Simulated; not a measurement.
# The vacancy V_C in C (Fd-3m) at charge +2

One charge state (+2) of a vacancy in C (Fd-3m), run in a cell of 128 host atoms with 1 C taken out.

Calculated with an electronic-structure code; plane-wave PAW DFT, PBEsol; relaxation and single points of a defect supercell at fixed charge in a uniform background.

## (1) Starting point

The cell holds 127 atoms: 127 C. Cell: a = 10.052 Å, b = 10.052 Å, c = 10.052 Å, α = 60.0°, β = 60.0°, γ = 60.0°. It derives from C (space group Fd-3m). Nearest the centre at fractional (0.500, 0.500, 0.500): C85 at 1.54 Å, C54 at 1.54 Å, C78 at 1.54 Å, C84 at 1.54 Å, C77 at 2.51 Å, C53 at 2.51 Å, C55 at 2.51 Å, C83 at 2.51 Å. The cell carries charge +2.

Known beforehand: the electronic dielectric constant, 5.87, and the static one, 5.87, from a response run on this crystal (DFPT, PBEsol) at that run's own cell.

The cell's shortest repeat is 10.1 Å.

## (2) Geometry, PBEsol

Random displacements of about 0.05 Å break the site symmetry at the start, so that the relaxation can reach a distorted minimum if there is one. Forces are taken at one point at (¼, ¼, ¼). The cell holds 2 electrons fewer than the neutral one, with a uniform background that keeps it neutral on the whole.

The input, qp2.relax/input.yaml:

```yaml
crystal:
  lattice:
    - [0.0, 1.77688093, 1.77688093]
    - [1.77688093, 0.0, 1.77688093]
    - [1.77688093, 1.77688093, 0.0]
  atoms:
    - { symbol: C, position: [0.0, 0.0, 0.0] }
    - { symbol: C, position: [0.25, 0.25, 0.25] }
  supercell: [4, 4, 4]
  defects: [{ vacancy: 84 }]
total_charge: 2
basis:
  ecutwfc: 420
  xc_grid: 2
hamiltonian:
  xc: pbesol
  pseudopotentials: { kind: paw, paw: { folder: soft_1 }, xc_functional: pbe }
kpoints:
  mp_grid: { grid: [1, 1, 1], shift: [0.25, 0.25, 0.25] }
scf:
  occupations: { method: fixed }
  max_iter: 100
output:
  forces: true
  charged_corrections: { epsilon: 5.87, static_epsilon: 5.87 }
relax:
  f_tol: 0.02
  max_steps: 80
  random_displacement: { amplitude: 0.05, seed: 2446 }
checkpoint:
  write: "../qp2.relax.run"
  compress: false
  write_wavefunctions: true
  write_every: 100000
```

Run with:

```
dft run input.yaml --threads 8 --pin off --max-ram 15073MiB --backend cpu --events-out ev --progress --plain --runs-dir out
```

Numbers of over 12 decimals in the logs are rounded to 6 here.

Log:

```text
[... repeated set-up lines and file paths are left out, and long positions are rounded to six places ...]
Engine: dft, aarch64-unknown-linux-gnu
Pseudopotentials: kind: paw
Pseudopotential: C, paw, valence charge 4, recommended cutoff 420 eV (normal), soft_1/C.paw
Functional definition: PBEsol
  exchange = pbesol_x
  correlation = pbesol_c
Crystal: 127 atoms, lattice volume = 718.100 Å³
Basis set: ecut = 420 eV, 14163 PW (Γ), exchange–correlation on 144×144×144 points (8 copies of the dense FFT grid, shifted against one another)
Bands: 380, of which v1, the nominal top of the filled ones, is band 253 counted from 1 (252 counted from 0)
Symmetry: 1 space group operations
k-points: 1
Non-local potential: C, projectors of the file, l = 0: 2, l = 1: 2, l = 2: 1
PAW form: soft (Blöchl's): semilocal exchange-correlation on the pseudo side does not see the compensation charge
PAW frozen core: C, regenerated for the run's functional, and the local potential with it (the file was generated under x = pbe(κ = 0.804, μ = 0.219515), c = pbe(β = 0.066725))
PAW one-centre angular grid: C, 110 points (default); XC on 64 Gauss nodes
Initial density: superposition of atomic densities (chi_scale 0.1, normalization cell)
Initial wavefunctions: pseudopotential atomic-orbital guess
Functional: x = pbesol(κ = 0.804, μ = 0.123457), c = pbesol(β = 0.046)
SCF iter   1: F=—  HF=-31376.730467 eV  |F-HF|=—  |Δ(HF+E_count)|=         —  Δρ=1.41e-1  dr2=1.06e2  ethr=3.10e-3  ⟨swp⟩=5.0  Hψ=1287  notcnv=0  defer=124
preconditioner: auto → Resta (q_TF=auto, 2.574 Å⁻¹)  ε∞=4.3  [insulator: Δε(μ)=2.255 eV  Ē_g=17.081 eV  n_scr=180 (ndim 8)  ℏωp=31.2 eV  f_vac=0.000  ε∞_Penn≈4.3]
SCF iter   2: F=—  HF=-31348.493437 eV  |F-HF|=—  |Δ(HF+E_count)|=    2.82e1  Δρ=7.52e-2  dr2=2.93e1  ethr=3.10e-3  ⟨swp⟩=3.0  Hψ=647  notcnv=0  defer=124
SCF iter   3: F=—  HF=-31337.918868 eV  |F-HF|=—  |Δ(HF+E_count)|=    1.06e1  Δρ=1.78e-2  dr2=4.34e0  ethr=3.10e-3  ⟨swp⟩=3.0  Hψ=518  notcnv=0  defer=124
SCF iter   4: F=—  HF=-31337.298925 eV  |F-HF|=—  |Δ(HF+E_count)|=   6.20e-1  Δρ=5.42e-3  dr2=2.46e-1  ethr=8.58e-4  ⟨swp⟩=3.0  Hψ=441  notcnv=0  defer=124
SCF iter   5: F=—  HF=-31337.342400 eV  |F-HF|=—  |Δ(HF+E_count)|=   4.35e-2  Δρ=2.23e-3  dr2=7.48e-2  ethr=4.87e-5  ⟨swp⟩=3.0  Hψ=437  notcnv=0  defer=125
SCF iter   6: F=—  HF=-31337.338071 eV  |F-HF|=—  |Δ(HF+E_count)|=   4.33e-3  Δρ=1.02e-3  dr2=1.85e-2  ethr=1.48e-5  ⟨swp⟩=2.0  Hψ=261  notcnv=0  defer=125
SCF iter   7: F=—  HF=-31337.336458 eV  |F-HF|=—  |Δ(HF+E_count)|=   1.61e-3  Δρ=2.55e-4  dr2=9.44e-4  ethr=3.65e-6  ⟨swp⟩=2.0  Hψ=304  notcnv=0  defer=125
SCF iter   8: F=—  HF=-31337.335698 eV  |F-HF|=—  |Δ(HF+E_count)|=   7.60e-4  Δρ=4.64e-5  dr2=1.36e-5  ethr=1.87e-7  ⟨swp⟩=3.0  Hψ=613  notcnv=0  defer=123
SCF iter   9: F=-31337.335697 eV  HF=-31337.335700 eV  |F-HF|=2.86e-6  |Δ(HF+E_count)|=   1.80e-6  Δρ=1.57e-5  dr2=3.50e-6  ethr=1.98e-9  ⟨swp⟩=4.0  Hψ=919  notcnv=0
SCF 1 converged in 9 iterations: F = -31337.335697 eV  dr2 = 3.50e-6
  greatest PAW one-centre occupation: 0.655 electrons in one spin orbital (limit 2), on the C atom at site 21 (counted from 0), in its partial waves of l = 0
relax step   1: F+E_penalty+E_count = -31337.33569732 eV  Δ(F+E_penalty+E_count) = +0.000e0 eV  max|allowed force component| = 3.599e0 eV/Å  Δτ_max = 0.0000 Å  (9 SCF iters, dr2 threshold 1.00e-5 eV, accepted)
[... the SCF cycles and remarks between the steps are left out from here to the last step ...]
relax step   2: F+E_penalty+E_count = -31343.76597727 eV  Δ(F+E_penalty+E_count) = -6.430e0 eV  max|allowed force component| = 1.888e0 eV/Å  Δτ_max = 0.1416 Å  (6 SCF iters, dr2 threshold 1.00e-4 eV, accepted)
relax step   3: F+E_penalty+E_count = -31345.15362909 eV  Δ(F+E_penalty+E_count) = -1.388e0 eV  max|allowed force component| = 3.621e-1 eV/Å  Δτ_max = 0.0740 Å  (5 SCF iters, dr2 threshold 1.00e-4 eV, accepted)
relax step   4: F+E_penalty+E_count = -31345.17240514 eV  Δ(F+E_penalty+E_count) = -1.878e-2 eV  max|allowed force component| = 1.543e-1 eV/Å  Δτ_max = 0.0254 Å  (5 SCF iters, dr2 threshold 8.20e-6 eV, accepted)
relax step   5: F+E_penalty+E_count = -31345.18823571 eV  Δ(F+E_penalty+E_count) = -1.583e-2 eV  max|allowed force component| = 4.725e-2 eV/Å  Δτ_max = 0.0133 Å  (5 SCF iters, dr2 threshold 1.49e-6 eV, accepted)
SCF iter   1: F=—  HF=-31345.189563 eV  |F-HF|=—  |Δ(HF+E_count)|=         —  Δρ=2.05e-4  dr2=2.02e-4  ethr=4.06e-7  ⟨swp⟩=5.0  Hψ=731  notcnv=0  defer=124
SCF iter   2: F=—  HF=-31345.189526 eV  |F-HF|=—  |Δ(HF+E_count)|=   3.65e-5  Δρ=9.91e-5  dr2=3.47e-5  ethr=3.99e-8  ⟨swp⟩=2.0  Hψ=426  notcnv=0  defer=118
SCF iter   3: F=—  HF=-31345.188815 eV  |F-HF|=—  |Δ(HF+E_count)|=   7.12e-4  Δρ=1.96e-5  dr2=2.84e-6  ethr=6.85e-9  ⟨swp⟩=2.0  Hψ=407  notcnv=0  defer=118
SCF iter   4: F=—  HF=-31345.188814 eV  |F-HF|=—  |Δ(HF+E_count)|=   4.59e-7  Δρ=5.41e-6  dr2=1.50e-7  ethr=5.62e-10  ⟨swp⟩=2.0  Hψ=461  notcnv=0  defer=118
SCF iter   5: F=-31345.188814 eV  HF=-31345.188814 eV  |F-HF|=5.46e-9  |Δ(HF+E_count)|=   1.44e-8  Δρ=1.40e-6  dr2=1.37e-8  ethr=1.98e-11  ⟨swp⟩=4.0  Hψ=925  notcnv=0
SCF 6 converged in 5 iterations: F = -31345.188814 eV  dr2 = 1.37e-8
relax step   6: F+E_penalty+E_count = -31345.18881425 eV  Δ(F+E_penalty+E_count) = -5.785e-4 eV  max|allowed force component| = 1.136e-2 eV/Å  Δτ_max = 0.0025 Å  (5 SCF iters, accepted)
NSCF: frozen V_eff on 1 k-points
the band table was solved once a step of the walk had ended and its energy, with any forces and stress, was formed, with the checks that follow a solve (1858 applications of the Hamiltonian). They found nothing against the state; [...]
SCF converged after 5 iterations
Free energy (F): -31345.188814 eV
Harris-Foulkes:  -31345.188814 eV  (|F-HF|=5.46e-9)
Internal energy: -31345.188814 eV  (E = F + TS)
E sigma→0 (E₀):  -31345.188814 eV
Fermi energy:    12.951881 eV
--- Per-component energies (eV) ---
  E_band       = 2171.757677
  E_kinetic    = 11369.749384
  E_local      = -7211.170583  (includes V_loc(G=0)·N_el)
  E_nonlocal   = 2913.809500
  E_hartree    = 1758.068971
  E_xc         = -5997.419561
  E_vxc        = -7428.223351  (∫ρ·V_xc dr)
  E_paw        = -12199.083163  (= ΣΔE_a)
  E_vpaw       = -988.548634  (= ΣTr[D̂ρ^β])
  E_aug_tail   = 0.002564  (compensation charges beyond the density's cutoff)
  E_ewald      = -21981.825690
  E_core_change = 2.679762  (= ΣΔE_core)
  E_smearing   = -0.000000  (= −TS)
  E_closure    = -0.000000  (closes the sum)
  E_deformation_potential = 43.275787  (in the stress; not in F)
  Σ components = -31345.188814   (vs F -31345.188814, Δ=0.00e0)
--- Forces (eV/Å), atoms counted from 1 ---
  atom   1  C     -0.00018333    -0.00073004    -0.00031420
  atom   2  C     -0.00136101     0.00214797     0.00243798
  [... 50 atoms left out ...]
  atom  53  C      0.00297596    -0.00093394     0.00014376
  atom  54  C     -0.00171615     0.00004197     0.00191822
  atom  55  C     -0.00026166    -0.00691721    -0.00348519
  [... 5 atoms left out ...]
  atom  61  C     -0.00257361     0.00026338    -0.00438410
  [... 16 atoms left out ...]
  atom  78  C     -0.00358981     0.00365567     0.00152967
  atom  79  C      0.00013530    -0.00783494    -0.00047226
  [... 4 atoms left out ...]
  atom  84  C     -0.00199057     0.00160090    -0.00046366
  atom  85  C      0.00267901     0.00501703     0.00629307
  [... 6 atoms left out ...]
  atom  92  C     -0.00717042    -0.00237698    -0.00872477
  [... 15 atoms left out ...]
  atom 108  C      0.00879041    -0.00851680    -0.00342280
  [... 19 atoms left out ...]
  max |Σ_I F_I| component: 2.25e-5 eV/Å
--- Charged-cell corrections in eV (Makov–Payne, q = +2.000 e, ε = 5.870) ---
  F (periodic)     = -31345.188814  (uncorrected; the corrections below are reported, never added to it)
  E_corr1          = +1.582420  (monopole, q²α_M/2εL)
  F Makov-Payne    = -31343.606395  (F + E_corr1; no measured alignment; for a localised charge, not one spread in a band: unchecked)
  no potential alignment in this run, which stands beside a crystal: run the host's input off dft write-host-input, and read the two finished runs by dft place-levels (neither reads a slab, a wire or a sheet, whose cell leaves a vacuum)
--- Band table (eV) ---
  k-point 0: bands = ["-8.1565", "-7.2976", "-6.7670", "-6.7670", [... 372 left out ...] "24.1810", "24.2350", "24.2353", "24.3351"]
--- Relaxed structure (6 steps of the walk, 6 accepted, 0 SCFs on fresh bases) ---
  F+E_penalty+E_count = -31345.18881425 eV   max|allowed force component| = 1.136e-2 eV/Å
  atoms:
    - { symbol: C, position: [0.000231, 4.472070064049033e-5, 0.000124] }
    - { symbol: C, position: [0.062733, 0.062554, 0.062634] }
    [... 50 atoms left out ...]
    - { symbol: C, position: [0.252572, 0.499631, 0.499715] }
    - { symbol: C, position: [0.294033, 0.568842, 0.568935] }
    - { symbol: C, position: [0.252883, 0.499540, 0.748613] }
    [... 5 atoms left out ...]
    - { symbol: C, position: [0.252868, 0.748534, 0.499628] }
    [... 16 atoms left out ...]
    - { symbol: C, position: [0.569017, 0.293882, 0.568915] }
    - { symbol: C, position: [0.499742, 0.252672, 0.748618] }
    [... 4 atoms left out ...]
    - { symbol: C, position: [0.569031, 0.568842, 0.293943] }
    - { symbol: C, position: [0.569348, 0.569152, 0.569241] }
    [... 6 atoms left out ...]
    - { symbol: C, position: [0.499667, 0.748526, 0.499556] }
    [... 15 atoms left out ...]
    - { symbol: C, position: [0.748743, 0.252658, 0.499622] }
    [... 19 atoms left out ...]
```

Run time: 1.7 min. Hardware: 8 threads of Arm Neoverse N1, shared host; peak memory 1.9 GiB; 11 min of CPU time.

Step by step:

```tsv
step	energy less that of the first step (eV)	largest force component (eV/Å)
1	0.0000	3.5993
2	-6.4303	1.8883
3	-7.8179	0.3621
4	-7.8367	0.1543
5	-7.8525	0.0473
6	-7.8531	0.0114
```

The atoms that moved most (Å, from the sites as typed, ahead of the random displacement, the mean shift of all atoms taken out):

```tsv
atom	dx	dy	dz	length
C85	0.094	0.094	0.094	0.162
C54	0.089	-0.088	-0.089	0.154
C84	-0.088	-0.088	0.089	0.154
C78	-0.088	0.089	-0.088	0.153
C92	-0.015	-0.008	-0.015	0.023
C86	-0.015	-0.015	-0.008	0.023
C116	-0.009	-0.015	-0.015	0.023
C55	-0.015	0.008	0.015	0.022
```

The largest force component ends at 0.0114 eV/Å, within the tolerance of 0.02 eV/Å. The energy fell by 7.85 eV, counted from the randomly displaced start.

Neighbours of the ideal centre at the end:

```tsv
atom	distance (Å)
C54	1.690
C84	1.691
C78	1.692
C85	1.705
C53	2.490
C83	2.491
C61	2.491
C77	2.491
C55	2.491
C90	2.492
C79	2.493
C114	2.493
C108	2.493
C92	2.494
C86	2.495
C116	2.495
```

## (3) Levels and charges at this geometry

The relaxed structure is kept and the sampling changed to a 2×2×2 shifted mesh. This run also reports how far each state near the gap is spread.

The sampling is now a 2×2×2 shifted mesh.

The input, qp2.point/input.yaml:

```yaml
crystal:
  checkpoint: "../qp2.relax.run"
  host: checkpoint
total_charge: 2
basis:
  ecutwfc: 420
  xc_grid: 2
hamiltonian:
  xc: pbesol
  pseudopotentials: { kind: paw, paw: { folder: soft_1 }, xc_functional: pbe }
kpoints:
  mp_grid: { grid: [2, 2, 2], shift: [0.5, 0.5, 0.5] }
scf:
  occupations: { method: fermi_dirac, width: 0.01 }
  max_iter: 100
output:
  forces: true
  eigenvalues: true
  charged_corrections:
    epsilon: 5.87
    static_epsilon: 5.87
    defect_position: [0.5, 0.5, 0.5]
  eigenstates: { localisation: true }
  populations: true
checkpoint:
  read: "../qp2.relax.run"
  write: "../qp2.point.run"
  compress: false
  write_wavefunctions: false
  write_every: 100000
```

Log:

```text
[...]
Warning: at least one further symmetry operation maps every atom of the structure, as the run holds it, onto an atom to within 2.48e-5 (fractional), and is not used: no operation is sought that the atoms, as the run holds them, miss by more than 2.00e-5, [...]
crystal.checkpoint: the structure is that of <dir>, a `relax` run, at its step 6: its result, under pbesol at a charge of 2 e; 127 atoms read, 0 with a starting moment; crystal.structure_sha256 for this input is
[...]
Crystal: 127 atoms, lattice volume = 718.100 Å³
Basis set: ecut = 420 eV, 14163 PW (Γ), exchange–correlation on 144×144×144 points (8 copies of the dense FFT grid, shifted against one another)
Bands: 380, of which v1, the nominal top of the filled ones, is band 253 counted from 1 (252 counted from 0)
Symmetry: 1 space group operations
[...]
k-points: 4 of 8 (time reversal used)
[...]
iter 1 solved again at ethr=1.55e-5 eV; its pass at ethr=3.10e-3 eV (dr2=7.84e-2 eV) is discarded
[...]
SCF iter   6: F=-31348.605739 eV  HF=-31348.605739 eV  |F-HF|=3.03e-9  |Δ(HF+E_count)|=  4.29e-10  Δρ=8.47e-7  dr2=6.15e-9  ethr=1.98e-11  ⟨swp⟩=13.2  Hψ=7527  notcnv=0
SCF 1 converged in 6 iterations: F = -31348.605739 eV  dr2 = 6.15e-9
[...]
SCF converged after 6 iterations
Free energy (F): -31348.605739 eV
[...]
Internal energy: -31348.605739 eV  (E = F + TS)
E sigma→0 (E₀):  -31348.605739 eV
Fermi energy:    13.385531 eV
[...]
--- Forces (eV/Å), atoms counted from 1 ---
  atom   1  C      0.02461583     0.02408531     0.02447873
  atom   2  C     -0.02445194    -0.02098541    -0.02069963
  [... 50 atoms left out ...]
  atom  53  C     -0.06080725     0.02538197     0.02641658
  atom  54  C     -0.08170694     0.04077824     0.04258171
  atom  55  C      0.04400195    -0.02142649    -0.03466755
  [... 5 atoms left out ...]
  atom  61  C      0.04174791    -0.03091605    -0.01894302
  [... 15 atoms left out ...]
  atom  77  C      0.03137395    -0.06195759     0.02661216
  atom  78  C      0.03763962    -0.07635568     0.04274527
  [... 4 atoms left out ...]
  atom  83  C      0.03178519     0.02751062    -0.06330573
  atom  84  C      0.03898835     0.04262191    -0.08042305
  atom  85  C     -0.16063917    -0.15815443    -0.15694710
  [... 4 atoms left out ...]
  atom  90  C     -0.01715117    -0.03298635     0.04027324
  [... 37 atoms left out ...]
  max |Σ_I F_I| component: 1.27e-5 eV/Å
--- Charged-cell corrections in eV (Makov–Payne, q = +2.000 e, ε = 5.870) ---
[...]
E_corr1          = +1.582420  (monopole, q²α_M/2εL)
[...]
--- Band table (eV) ---
[...]
[... further k-points left out ...]
--- Löwdin populations: 127 sites ---
  site symbol       q [e]
     0      C      3.9771
     1      C      3.9742
  [... 50 atoms left out ...]
    52      C      3.9683
    53      C      3.9236
    54      C      3.9684
  [... 5 atoms left out ...]
    60      C      3.9684
  [... 15 atoms left out ...]
    76      C      3.9683
    77      C      3.9237
  [... 4 atoms left out ...]
    82      C      3.9683
    83      C      3.9236
    84      C      3.9225
  [... 4 atoms left out ...]
    89      C      3.9684
  [... 37 atoms left out ...]
  spilling = 0.003379 (of n_electrons = 506.000000)
```

Elapsed: 100 s, on 8 threads; peak memory 5.2 GiB; 13 min of CPU time.

The column dr2 measures how far the density is from self-consistency, as an energy; F and HF (Harris–Foulkes) agree once it is small.

Under PBEsol at a 2×2×2 shifted mesh the largest force component on this structure is 0.16 eV/Å, so it isn't at rest in these settings.

From eigenstates.tsv, first k-point; energies on the run's zero. The participation number counts the atoms that a state is spread over, of 127; bands count from 0.

```tsv
spin	band	energy (eV)	occupation	participation	largest share on	share
both	247	11.807	2.00	100.9	C18	0.02
both	248	12.020	2.00	111.1	C10	0.02
both	249	12.021	2.00	111.1	C34	0.02
both	250	12.486	2.00	101.5	C85	0.02
both	251	12.931	2.00	99.1	C78	0.03
both	252	12.932	2.00	99.1	C54	0.03
both	253	14.167	0.00	5.8	C85	0.40
both	254	14.441	0.00	7.6	C78	0.29
both	255	14.442	0.00	7.6	C54	0.32
both	256	17.932	0.00	114.3	C127	0.02
both	257	17.981	0.00	121.3	C126	0.01
```

Under PBEsol at the first k-point of a 2×2×2 shifted mesh, the highest filled state is spread over 99 of 127 atoms, and the lowest empty one, 1.23 eV above it, is spread over 6 of 127 atoms.

Löwdin populations of the atoms near the centre, and their excess over far atoms of the same element, which can also hold differences between inequivalent host sites (the log counts sites from 0):

```tsv
atom	distance from the centre (Å)	electrons	excess
C54	1.69	3.924	-0.051
C84	1.69	3.924	-0.051
C78	1.69	3.924	-0.051
C85	1.70	3.923	-0.052
C53	2.49	3.968	-0.007
C83	2.49	3.968	-0.007
C61	2.49	3.968	-0.006
C77	2.49	3.968	-0.007
```

From the caveats of place-levels on the PBEsol run of this state at a 2×2×2 shifted mesh, each cut to its opening words:

- charge +2: it parts from the run at its places by a charge that spreads by about 1.4 Å along one vector (1.4 Å or more is wide), by its potential at epsilon 5.87, taken [...]
- charge +2: a band-filling correction moves a carrier to the host's band edge, which changes its energy by -0.338 eV

## (4) Results

```yaml
charge: +2
total_moment: none, the run has no spin polarisation
energy_gained_in_the_first_finished_relaxation_of_this_state_as_set_up: 7.85 eV, from the randomly displaced start
largest_displacement_from_the_ideal_sites: 0.16 Å
atoms_nearest_to_the_centre: C 1.69, C 1.69, C 1.69, C 1.70, C 2.49, C 2.49, C 2.49, C 2.49, C 2.49, C 2.49, C 2.49, C 2.49, C 2.49, C 2.49 Å
highest_filled_state_at_the_first_k_point: spread over 99 of 127 atoms
lowest_empty_state_at_the_first_k_point: 1.23 eV above it, spread over 6 of 127 atoms
```

What this shows: At charge +2 the cell relaxes by 7.85 eV from its start (a figure that depends in part on that start) in its first finished relaxation; after the last one (PBEsol) atoms stand up to 0.16 Å from the ideal sites; at the first k-point the highest filled state is spread over 99 of 127 atoms and the lowest empty one lies 1.23 eV above it. place-levels (PBEsol) holds charge +2 at 0 μB (lowest) and 2 μB (0.94 eV over the lowest), and puts (+2/+1) at 0.00 eV (with band filling) above the valence top, with a gap of 4.02 eV. The energy fell by 7.853 eV from the randomly displaced start; against the sites as typed, C85 ends farthest off, by 0.16 Å, once the mean shift is taken out. Against a neutral run at the same places, place-levels reads the difference in charge as wide (1.45 Å where it is widest against the cell, wide from 1.42 Å); the carrier so read can be that of either run. Under PBEsol at a 2×2×2 shifted mesh, the place-levels run that reads this state adds a band-filling term of -0.34 eV, which it does where it finds carriers beyond a band edge of the host. What this leaves open: PBEsol makes the gap too small and tends to spread out bound carriers; force components of up to 0.16 eV/Å remain in a run at the final settings.

[Logs are printed without paths, hosts, clocks, repeated set-up lines and the standing remarks that a program may print on its own settings, such as how far it seeks lower states.]

[Hosts, paths, dates, database ids (printed as entryN), source tags and the programs' standing remarks are cut or masked in the printed files.]

[A defect's name tells the site on which it was built; relaxed atoms can leave that site.]

[For some hosts the program warned that the k-mesh of the response run may be too coarse for force constants and the static dielectric constant; such warnings are not shown here.]
